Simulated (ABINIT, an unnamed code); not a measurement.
# KF (Pm-3m): G0W0 with ABINIT, start to end, part 2 of 3

Aim: the G0W0 gap of KF (Pm-3m) on LDA, step by step.

ABINIT 10.8.3.22 (patched build); LDA and many-body steps on it, plane waves. Known limits of the many-body steps: not at the basis limit; coarse k mesh.

So far. Step 2 (Ground state): The gap is indirect, with the least direct gap 0.05 eV higher.

## (3) Bands along the symmetry lines

Level of this step: DFT, LDA, plane waves, norm-conserving pseudopotentials (ABINIT).

Levels along a band path, at the cheap level, show where the edges lie and whether the meshes to come will hold them.

run.abi

```
acell 3*1.0 Angstrom
rprim 
  3.258955000000 0.000000000000 0.000000000000
  0.000000000000 3.258955000000 0.000000000000
  0.000000000000 0.000000000000 3.258955000000
ntypat 2
znucl 19 9
natom 2
typat 1 2
xred 
  0.000000000000 0.000000000000 0.000000000000
  0.500000000000 0.500000000000 0.500000000000
pp_dirpath "pseudos"
pseudos "K.upf, F.upf"
ecut 36
iscf -2
irdden 1
kptopt 0
nkpt 50
kpt 
  0.00000000 0.00000000 0.00000000
  0.00000000 0.06250000 0.00000000
  0.00000000 0.12500000 0.00000000
  0.00000000 0.18750000 0.00000000
  0.00000000 0.25000000 0.00000000
  0.00000000 0.31250000 0.00000000
  0.00000000 0.37500000 0.00000000
  0.00000000 0.43750000 0.00000000
  0.00000000 0.50000000 0.00000000
  0.06250000 0.50000000 0.00000000
  0.12500000 0.50000000 0.00000000
  0.18750000 0.50000000 0.00000000
  0.25000000 0.50000000 0.00000000
  0.31250000 0.50000000 0.00000000
  0.37500000 0.50000000 0.00000000
  0.43750000 0.50000000 0.00000000
  0.50000000 0.50000000 0.00000000
  0.43750000 0.43750000 0.00000000
  0.37500000 0.37500000 0.00000000
  0.31250000 0.31250000 0.00000000
  0.25000000 0.25000000 0.00000000
  0.18750000 0.18750000 0.00000000
  0.12500000 0.12500000 0.00000000
  0.06250000 0.06250000 0.00000000
  0.00000000 0.00000000 0.00000000
  0.06250000 0.06250000 0.06250000
  0.12500000 0.12500000 0.12500000
  0.18750000 0.18750000 0.18750000
  0.25000000 0.25000000 0.25000000
  0.31250000 0.31250000 0.31250000
  0.37500000 0.37500000 0.37500000
  0.43750000 0.43750000 0.43750000
  0.50000000 0.50000000 0.50000000
  0.43750000 0.50000000 0.43750000
  0.37500000 0.50000000 0.37500000
  0.31250000 0.50000000 0.31250000
  0.25000000 0.50000000 0.25000000
  0.18750000 0.50000000 0.18750000
  0.12500000 0.50000000 0.12500000
  0.06250000 0.50000000 0.06250000
  0.00000000 0.50000000 0.00000000
  0.50000000 0.50000000 0.50000000
  0.50000000 0.50000000 0.43750000
  0.50000000 0.50000000 0.37500000
  0.50000000 0.50000000 0.31250000
  0.50000000 0.50000000 0.25000000
  0.50000000 0.50000000 0.18750000
  0.50000000 0.50000000 0.12500000
  0.50000000 0.50000000 0.06250000
  0.50000000 0.50000000 0.00000000
istwfk *1
nband 15
nbdbuf 2
tolwfr 1e-08
nstep 40
prtwf 0
prtvol 0
indata_prefix "in"
outdata_prefix "out"
tmpdata_prefix "tmp"
```

Started as:

```console
$ abinit run.abi > log
```

Numbers of over 12 decimals in the logs are rounded to 6 here.

Log:

```text
.Version 10.8.3.22 of ABINIT. v10.8.2 released Aug 2026.

 Symmetries : space group Pm -3 m (#221); Bravais cP (primitive cubic)
[... echo of the input left out ...]
== DATASET  1 ==================================================================
-   mpi_nproc: 1, omp_nthreads: -1 (-1 if OMP is not activated)

--- !DatasetInfo
iteration_state: {dtset: 1, }
dimensions: {natom: 2, nkpt: 50, mband: 15, nsppol: 1, nspinor: 1, nspden: 1, mpw: 2469, }
cutoff_energies: {ecut:  36.0, pawecutdg:  -1.0, }
electrons: {nelect:   1.60000000E+01, charge:   0.00000000E+00, occopt:   1.00000000E+00, tsmear:   1.00000000E-02, }

 Real(R)+Recip(G) space primitive vectors, cartesian coordinates (Bohr,Bohr^-1):
 R(1)=  6.1585324  0.0000000  0.0000000  G(1)=  0.1623763  0.0000000  0.0000000
 R(2)=  0.0000000  6.1585324  0.0000000  G(2)=  0.0000000  0.1623763  0.0000000
 R(3)=  0.0000000  0.0000000  6.1585324  G(3)=  0.0000000  0.0000000  0.1623763
 Unit cell volume ucvol=  2.3357787E+02 bohr^3
 Angles (23,13,12)=  9.00000000E+01  9.00000000E+01  9.00000000E+01 degrees

 getcut: wavevector=  0.0000  0.0000  0.0000  ngfft=  36  36  36
         ecut(hartree)=     36.000   => boxcut(ratio)=   2.16426

--- Pseudopotential description ------------------------------------------------
- K Generated using ONCVPSP code by D. R. Hamann
- 19.00000   9.00000  180309                  znucl, zion, pspdat
12 -1012 2 -1 2170                            pspcod,pspxc,lmax,lloc,mmax
     nproj     2     2     2
  pspatm : epsatm=    8.21740868
         --- l  ekb(1:nproj) -->
             0   10.940065    0.829722
             1    4.437415    0.568178
             2   -3.386874   -1.066382
 pspatm: atomic psp has been read  and splines computed

- F Generated using ONCVPSP code by D. R. Hamann
-  9.00000   7.00000  201202                  znucl, zion, pspdat
12 -1012 2 -1 824                             pspcod,pspxc,lmax,lloc,mmax
     nproj     2     2     1
  pspatm : epsatm=    4.94580260
         --- l  ekb(1:nproj) -->
[...]
2   -2.364936
 pspatm: atomic psp has been read  and splines computed

--------------------------------------------------------------------------------

================================================================================
 prteigrs : about to open file out_EIG
 Non-SCF case, kpt    1 (  0.00000  0.00000  0.00000), residuals and eigenvalues=
  3.00E-09  3.39E-09  3.11E-09  5.07E-09  6.63E-09  3.56E-09  3.82E-09  8.62E-09
  8.69E-09  3.30E-09  8.30E-09  5.03E-09  5.12E-09  3.55E-09  1.34E-04
 -9.4696E-01 -6.4940E-01 -3.2977E-01 -3.2977E-01 -3.2977E-01  2.6363E-02
  2.6363E-02  2.6363E-02  2.4640E-01  3.2642E-01  3.2642E-01  5.3178E-01
[...]
Non-SCF case, kpt    2 (  0.00000  0.06250  0.00000), residuals and eigenvalues=
  5.17E-09  4.69E-09  4.66E-09  2.40E-09  3.44E-09  7.17E-09  2.98E-09  4.47E-09
[...]
5.23E-09  6.18E-09  1.72E-09  3.30E-09  5.07E-09  7.80E-09  5.59E-09  5.64E-09
  7.75E-09  4.18E-09  3.50E-09  3.08E-09  3.11E-09  7.01E-09  2.73E-04
[...]
Non-SCF case, kpt   49 (  0.50000  0.50000  0.06250), residuals and eigenvalues=
[...]
Non-SCF case, kpt   50 (  0.50000  0.50000  0.00000), residuals and eigenvalues=
[...]
-9.3794E-01 -6.4594E-01 -3.5989E-01 -3.5989E-01 -3.2227E-01  5.3615E-03
  5.3615E-03  2.8224E-02  3.3296E-01  3.5008E-01  4.6014E-01  4.6014E-01
[...]
--- !ResultsGS
iteration_state: {dtset: 1, }
comment   : Summary of ground state results
lattice_vectors:
- [  6.1585324,   0.0000000,   0.0000000, ]
- [  0.0000000,   6.1585324,   0.0000000, ]
- [  0.0000000,   0.0000000,   6.1585324, ]
lattice_lengths: [   6.15853,    6.15853,    6.15853, ]
lattice_angles: [ 90.000,  90.000,  90.000, ] # degrees, (23, 13, 12)
lattice_volume:   2.3357787E+02
convergence: {deltae:  0.000E+00, res2:  0.000E+00, residm:  9.968E-09, diffor:  0.000E+00, }
etotal    :  -5.46080978E+01
entropy   :   0.00000000E+00
fermie    :   2.82244235E-02
cartesian_stress_tensor: null
pressure_GPa: null
xred      :
- [  0.0000E+00,   0.0000E+00,   0.0000E+00,  K]
- [  5.0000E-01,   5.0000E-01,   5.0000E-01,  F]
cartesian_forces: null
force_length_stats: {min: null, max: null, mean: null, }

 Integrated electronic density in atomic spheres:
 ------------------------------------------------
 Atom  Sphere_radius  Integrated_density
[...]
================================================================================

 ----iterations are completed or convergence reached----

 Mean square residual over all n,k,spin=   51.771E-10; max=  99.685E-10
 reduced coordinates (array xred) for    2 atoms
       0.000000000000      0.000000000000      0.000000000000
       0.500000000000      0.500000000000      0.500000000000

 cartesian coordinates (angstrom) at end:
    1      0.000000     0.000000     0.000000
    2      1.629477     1.629477     1.629477
 length scales=  1.889726125908  1.889726125908  1.889726125908 bohr
              =  1.000000000000  1.000000000000  1.000000000000 angstroms
 prteigrs : about to open file out_EIG
 Eigenvalues (hartree) for nkpt=  50  k points:
 kpt#   1, nband= 15, wtk=  1.00000, kpt=  0.0000  0.0000  0.0000 (reduced coord)
[...]
kpt#   2, nband= 15, wtk=  1.00000, kpt=  0.0000  0.0625  0.0000 (reduced coord)
[...]
kpt#   3, nband= 15, wtk=  1.00000, kpt=  0.0000  0.1250  0.0000 (reduced coord)
[...]
kpt#  49, nband= 15, wtk=  1.00000, kpt=  0.5000  0.5000  0.0625 (reduced coord)
  -0.93780   -0.64583   -0.35960   -0.35960   -0.32349    0.00475    0.00475    0.02648
   0.33582    0.35494    0.45649    0.45649    0.53997    0.53997    0.58572
 kpt#  50, nband= 15, wtk=  1.00000, kpt=  0.5000  0.5000  0.0000 (reduced coord)
  -0.93794   -0.64594   -0.35989   -0.35989   -0.32227    0.00536    0.00536    0.02822
   0.33296    0.35008    0.46014    0.46014    0.53702    0.53702    0.58551

== END DATASET(S) ==============================================================
================================================================================

 -outvars: echo values of variables after computation  --------
            nband          15
             nkpt          50
          spgroup         221
 [... the other variables as echoed above ...]

 Calculation completed.
```

Numbers from this step:

```yaml
gap: 5.937 eV
k_of_the_valence_top: 0.5, 0.5, 0
k_of_the_conduction_bottom: 0, 0, 0
least_direct_gap: 5.988 eV
```

The gap is 5.937 eV, as in the run before at this level.

Electronic bands along the path, in eV, zero at the top of the highest filled band; v1 is the highest filled band, c1 the lowest empty one:

| point | v4 | v3 | v2 | v1 | c1 | c2 | c3 | c4 |
| --- | --- | --- | --- | --- | --- | --- | --- | --- |
| Γ | -9.74 | -0.05 | -0.05 | -0.05 | 5.94 | 8.11 | 8.11 | 13.70 |
| halfway | -9.68 | -0.72 | -0.11 | -0.11 | 7.39 | 8.57 | 9.35 | 12.91 |
| X | -9.62 | -1.27 | -0.17 | -0.17 | 9.11 | 9.15 | 10.56 | 12.30 |
| halfway | -9.58 | -0.93 | -0.41 | -0.08 | 8.96 | 9.24 | 10.84 | 12.03 |
| M | -9.54 | -0.62 | -0.62 | 0.00 | 8.29 | 8.76 | 11.75 | 11.75 |
| halfway | -9.63 | -0.72 | -0.38 | -0.10 | 8.16 | 9.20 | 10.24 | 11.93 |
| Γ | -9.74 | -0.05 | -0.05 | -0.05 | 5.94 | 8.11 | 8.11 | 13.70 |
| halfway | -10.05 | -0.53 | -0.50 | -0.50 | 9.14 | 10.44 | 10.44 | 11.66 |
| R | -10.35 | -1.07 | -1.07 | -1.07 | 10.28 | 10.28 | 10.28 | 14.77 |
| halfway | -10.00 | -0.87 | -0.63 | -0.34 | 9.54 | 10.76 | 10.82 | 10.84 |
| X | -9.62 | -1.27 | -0.17 | -0.17 | 9.11 | 9.15 | 10.56 | 12.30 |
| jump to R | -10.35 | -1.07 | -1.07 | -1.07 | 10.28 | 10.28 | 10.28 | 14.77 |
| halfway | -9.96 | -0.84 | -0.84 | -0.58 | 9.29 | 10.72 | 10.84 | 10.84 |
| M | -9.54 | -0.62 | -0.62 | 0.00 | 8.29 | 8.76 | 11.75 | 11.75 |

The electronic bands as a text plot (rows in eV, shown from -8.0 to 11.6 only):

```
   11.2 |           +      +              +       ++++       +++
   10.4 |     ++++++        ++          ++ +++++++++++  ++++++
    9.6 |   ++   ++++      ++++       ++  +++    ++++++++   ++++
    8.7 | ++++++++++++++++++  ++     +  ++               +    +++
    7.9 |++  +         +    ++  +++++ ++
    7.1 |  ++                 ++     +
    6.3 |++                     +++++
    5.5 |
    4.7 |
    3.8 |
    3.0 |
    2.2 |
    1.4 |
    0.6 |
   -0.2 |**********************************       ********   ****
   -1.1 |   **********  ******            **********************
   -1.9 |
   -2.7 |
   -3.5 |
   -4.3 |
   -5.1 |
   -6.0 |
   -6.8 |
   -7.6 |
         Γ      X      M          Γ            R        X|R     M
```

## (4) Empty states on the mesh, 4×4×4 mesh, 94 bands

The sums over transitions need many empty states on a uniform mesh; this step solves for them.

run.abi

```
acell 3*1.0 Angstrom
rprim 
  3.258955000000 0.000000000000 0.000000000000
  0.000000000000 3.258955000000 0.000000000000
  0.000000000000 0.000000000000 3.258955000000
ntypat 2
znucl 19 9
natom 2
typat 1 2
xred 
  0.000000000000 0.000000000000 0.000000000000
  0.500000000000 0.500000000000 0.500000000000
pp_dirpath "pseudos"
pseudos "K.upf, F.upf"
ecut 36
ngkpt 4 4 4
nshiftk 1
shiftk 0 0 0
kptopt 1
chksymbreak 0
iscf -2
irdden 1
istwfk *1
nband 94
nbdbuf 8
tolwfr 1e-09
nstep 60
prtvol 0
indata_prefix "in"
outdata_prefix "out"
tmpdata_prefix "tmp"
```

Started as:

```console
$ abinit run.abi > log
```

Log:

```text
.Version 10.8.3.22 of ABINIT. v10.8.2 released Aug 2026.

 Symmetries : space group Pm -3 m (#221); Bravais cP (primitive cubic)
[... echo of the input left out ...]
== DATASET  1 ==================================================================
-   mpi_nproc: 1, omp_nthreads: -1 (-1 if OMP is not activated)

--- !DatasetInfo
iteration_state: {dtset: 1, }
dimensions: {natom: 2, nkpt: 10, mband: 94, nsppol: 1, nspinor: 1, nspden: 1, mpw: 2469, }
cutoff_energies: {ecut:  36.0, pawecutdg:  -1.0, }
electrons: {nelect:   1.60000000E+01, charge:   0.00000000E+00, occopt:   1.00000000E+00, tsmear:   1.00000000E-02, }

 Real(R)+Recip(G) space primitive vectors, cartesian coordinates (Bohr,Bohr^-1):
 R(1)=  6.1585324  0.0000000  0.0000000  G(1)=  0.1623763  0.0000000  0.0000000
 R(2)=  0.0000000  6.1585324  0.0000000  G(2)=  0.0000000  0.1623763  0.0000000
 R(3)=  0.0000000  0.0000000  6.1585324  G(3)=  0.0000000  0.0000000  0.1623763
 Unit cell volume ucvol=  2.3357787E+02 bohr^3
 Angles (23,13,12)=  9.00000000E+01  9.00000000E+01  9.00000000E+01 degrees

 getcut: wavevector=  0.0000  0.0000  0.0000  ngfft=  36  36  36
         ecut(hartree)=     36.000   => boxcut(ratio)=   2.16426

--- Pseudopotential description ------------------------------------------------
- K Generated using ONCVPSP code by D. R. Hamann
- 19.00000   9.00000  180309                  znucl, zion, pspdat
12 -1012 2 -1 2170                            pspcod,pspxc,lmax,lloc,mmax
     nproj     2     2     2
  pspatm : epsatm=    8.21740868
         --- l  ekb(1:nproj) -->
             0   10.940065    0.829722
             1    4.437415    0.568178
             2   -3.386874   -1.066382
 pspatm: atomic psp has been read  and splines computed

- F Generated using ONCVPSP code by D. R. Hamann
-  9.00000   7.00000  201202                  znucl, zion, pspdat
12 -1012 2 -1 824                             pspcod,pspxc,lmax,lloc,mmax
     nproj     2     2     1
  pspatm : epsatm=    4.94580260
         --- l  ekb(1:nproj) -->
[...]
2   -2.364936
 pspatm: atomic psp has been read  and splines computed

--------------------------------------------------------------------------------

================================================================================
 prteigrs : about to open file out_EIG
 Non-SCF case, kpt    1 (  0.00000  0.00000  0.00000), residuals and eigenvalues=
  6.53E-10  2.96E-10  2.69E-10  3.48E-10  5.15E-10  6.78E-11  3.88E-10  6.96E-10
  1.42E-10  1.89E-10  3.11E-10  2.33E-10  4.62E-10  9.34E-10  9.90E-11  1.58E-10
  3.89E-10  1.95E-10  4.10E-10  3.50E-11  9.00E-11  4.99E-10  2.01E-10  6.52E-11
[...]
5.44E-10  4.21E-06  4.84E-06  3.73E-04  4.55E-06  4.65E-06
 -9.4696E-01 -6.4940E-01 -3.2977E-01 -3.2977E-01 -3.2977E-01  2.6363E-02
  2.6363E-02  2.6363E-02  2.4640E-01  3.2642E-01  3.2642E-01  5.3178E-01
[...]
3.3182E+00  3.3182E+00  3.3787E+00  3.3787E+00  3.3787E+00  3.7913E+00
  3.7913E+00  3.7949E+00  3.8046E+00  3.8046E+00
 prteigrs : prtvol=0 or 1, do not print more k-points.

--- !ResultsGS
iteration_state: {dtset: 1, }
comment   : Summary of ground state results
lattice_vectors:
- [  6.1585324,   0.0000000,   0.0000000, ]
- [  0.0000000,   6.1585324,   0.0000000, ]
- [  0.0000000,   0.0000000,   6.1585324, ]
lattice_lengths: [   6.15853,    6.15853,    6.15853, ]
lattice_angles: [ 90.000,  90.000,  90.000, ] # degrees, (23, 13, 12)
lattice_volume:   2.3357787E+02
convergence: {deltae:  0.000E+00, res2:  0.000E+00, residm:  9.983E-10, diffor:  0.000E+00, }
etotal    :  -5.46080978E+01
entropy   :   0.00000000E+00
fermie    :   2.82244235E-02
cartesian_stress_tensor: null
pressure_GPa: null
xred      :
- [  0.0000E+00,   0.0000E+00,   0.0000E+00,  K]
- [  5.0000E-01,   5.0000E-01,   5.0000E-01,  F]
cartesian_forces: null
force_length_stats: {min: null, max: null, mean: null, }

 Integrated electronic density in atomic spheres:
 ------------------------------------------------
 Atom  Sphere_radius  Integrated_density
[...]
================================================================================

 ----iterations are completed or convergence reached----

 Mean square residual over all n,k,spin=   39.776E-11; max=  99.829E-11
 reduced coordinates (array xred) for    2 atoms
       0.000000000000      0.000000000000      0.000000000000
       0.500000000000      0.500000000000      0.500000000000

 cartesian coordinates (angstrom) at end:
    1      0.000000     0.000000     0.000000
    2      1.629477     1.629477     1.629477
 length scales=  1.889726125908  1.889726125908  1.889726125908 bohr
              =  1.000000000000  1.000000000000  1.000000000000 angstroms
 prteigrs : about to open file out_EIG
 Eigenvalues (hartree) for nkpt=  10  k points:
 kpt#   1, nband= 94, wtk=  0.01563, kpt=  0.0000  0.0000  0.0000 (reduced coord)
[...]
2.94111    2.99681    2.99681    2.99681    3.00019    3.00019    3.00019    3.03361
   3.03361    3.30868    3.30868    3.31817    3.31817    3.31817    3.37870    3.37870
   3.37870    3.79132    3.79133    3.79487    3.80459    3.80459
 prteigrs : prtvol=0 or 1, do not print more k-points.

== END DATASET(S) ==============================================================
================================================================================

 -outvars: echo values of variables after computation  --------
            nband          94
             nkpt          10
          spgroup         221
 [... the other variables as echoed above ...]

 Calculation completed.
```

This step gave:

* gap: 5.937 eV
* k of the valence top: 0.5, 0.5, 0
* k of the conduction bottom: 0, 0, 0
* least direct gap: 5.988 eV
* k points computed: 10
* lowest point of the top converged band, above the valence top: 89.5241 eV

On this mesh the gap is 5.937 eV.

## (5) Screening, 4×4×4 mesh, 86 bands, screening to 176.9 eV

The RPA dielectric matrix is built and inverted for each q.

This step: RPA screening on LDA, plane waves, norm-conserving pseudopotentials.

Edit run.abi of step 4 so:

```diff
@@ -20,10 +20,11 @@
 chksymbreak 0
-iscf -2
-irdden 1
 istwfk *1
-nband 94
-nbdbuf 8
-tolwfr 1e-09
-nstep 60
-prtvol 0
+occopt 1
+irdwfk 1
+optdriver 3
+nband 86
+ecuteps 6.5
+inclvkb 2
+awtr 1
+symchi 1
 indata_prefix "in"
```

Started as:

```console
$ abinit run.abi > log
```

Log:

```text
.Version 10.8.3.22 of ABINIT. v10.8.2 released Aug 2026.

 Symmetries : space group Pm -3 m (#221); Bravais cP (primitive cubic)
[... echo of the input left out ...]
== DATASET  1 ==================================================================
-   mpi_nproc: 1, omp_nthreads: -1 (-1 if OMP is not activated)

--- !DatasetInfo
iteration_state: {dtset: 1, }
dimensions: {natom: 2, nkpt: 10, mband: 86, nsppol: 1, nspinor: 1, nspden: 1, mpw: 2469, }
cutoff_energies: {ecut:  36.0, pawecutdg:  -1.0, }
electrons: {nelect:   1.60000000E+01, charge:   0.00000000E+00, occopt:   1.00000000E+00, tsmear:   1.00000000E-02, }

 SCREENING: Calculation of the susceptibility and dielectric matrices

 Based on a program developped by R.W. Godby, V. Olevano, G. Onida, and L. Reining.
 Incorporated in ABINIT by V. Olevano, G.-M. Rignanese, and M. Torrent.
.Using double precision arithmetic ; gwpc =  8

[... cell and pseudopotentials left out ...]
--------------------------------------------------------------------------------

 ==== K-mesh for the wavefunctions ====
 Number of points in the irreducible wedge :    10
[... list of points left out ...]
 Together with 48 symmetry operations and time-reversal symmetry
 yields    64 points in the full Brillouin Zone.

 ==== Q-mesh for the screening function ====
 Number of points in the irreducible wedge :    10
[... list of points left out ...]
 Together with 48 symmetry operations and time-reversal symmetry
 yields    64 points in the full Brillouin Zone.

 setmesh: FFT mesh size selected  =    24x   24x   24
          total number of points  =        13824

 vcoul_init : cutoff-mode = AUXILIARY_FUNCTION
 q-points for optical limit:   1
     1)      0.000010    0.000020    0.000030

- screening: taking advantage of time-reversal symmetry
- Maximum band index for partially occupied states nbvw = 8
- Remaining bands to be divided among processors   nbcw = 78
- Number of bands treated by each node ~78

 Number of electrons calculated from density =   16.0000; Expected =   16.0000
 average of density, n =  0.068500
 r_s =    1.5161
 omega_plasma =   25.2464 [eV]

 calculating chi0 at frequencies [eV] :
  1    0.000000E+00    0.000000E+00
  2    0.000000E+00    2.524642E+01

--------------------------------------------------------------------------------
  q-point number  1        q = ( 0.000000, 0.000000, 0.000000) [r.l.u.]
--------------------------------------------------------------------------------
[... chi0 elements left out ...]
 For q-point:  0.000010 0.000020 0.000030
  dielectric constant =   2.1047
  dielectric constant without local fields =   2.3183

  Average fulfillment of the sum rule on Im[epsilon] for q-point    1 :     64.80  [%]
[... wings left out ...]
  q-point number  2        q = ( 0.250000, 0.000000, 0.000000) [r.l.u.]
--------------------------------------------------------------------------------
[... chi0 elements left out ...]
  Average fulfillment of the sum rule on Im[epsilon] for q-point    2 :     75.32  [%]

 [... 8 further q-points ...]
```

Numbers from this step:

```yaml
eps_infinity_with_local_fields_on_this_mesh_along_the_program_s_q_direction: 2.105
the_same_without_local_fields: 2.318
plasma_frequency: 25.25 eV
plane_waves_in_the_screening_matrix: 179
```

Local fields lower ε∞ by 9 %. On a Γ-centred mesh this coarse the value itself is usually too large, while a short band sum pulls it down.

(Part 2 of 3 ends here.)

[Paths, hosts, dates, memory and timing lines, banners, echoed tables and standing remarks are left out of the program output.]

[Logs are printed without paths, hosts, clocks, repeated set-up lines and the standing remarks that a program may print on its own settings, such as how far it seeks lower states.]

[Runs of the session that timed out or met a known fault of the program may be left out.]

[Hosts, paths, dates, database ids (printed as entryN), source tags and the programs' standing remarks are cut or masked in the printed files.]

[G0W0 gaps are taken among the corrected bands and points alone; a level outside them can change the order at an edge.]

[Where the unnamed code stands beside ABINIT at settings called matched, ABINIT's density can come from a denser mesh and the files from another edition; pairs whose starting gaps differed by over 0.03 eV were left out, so agreement reads better than it is.]
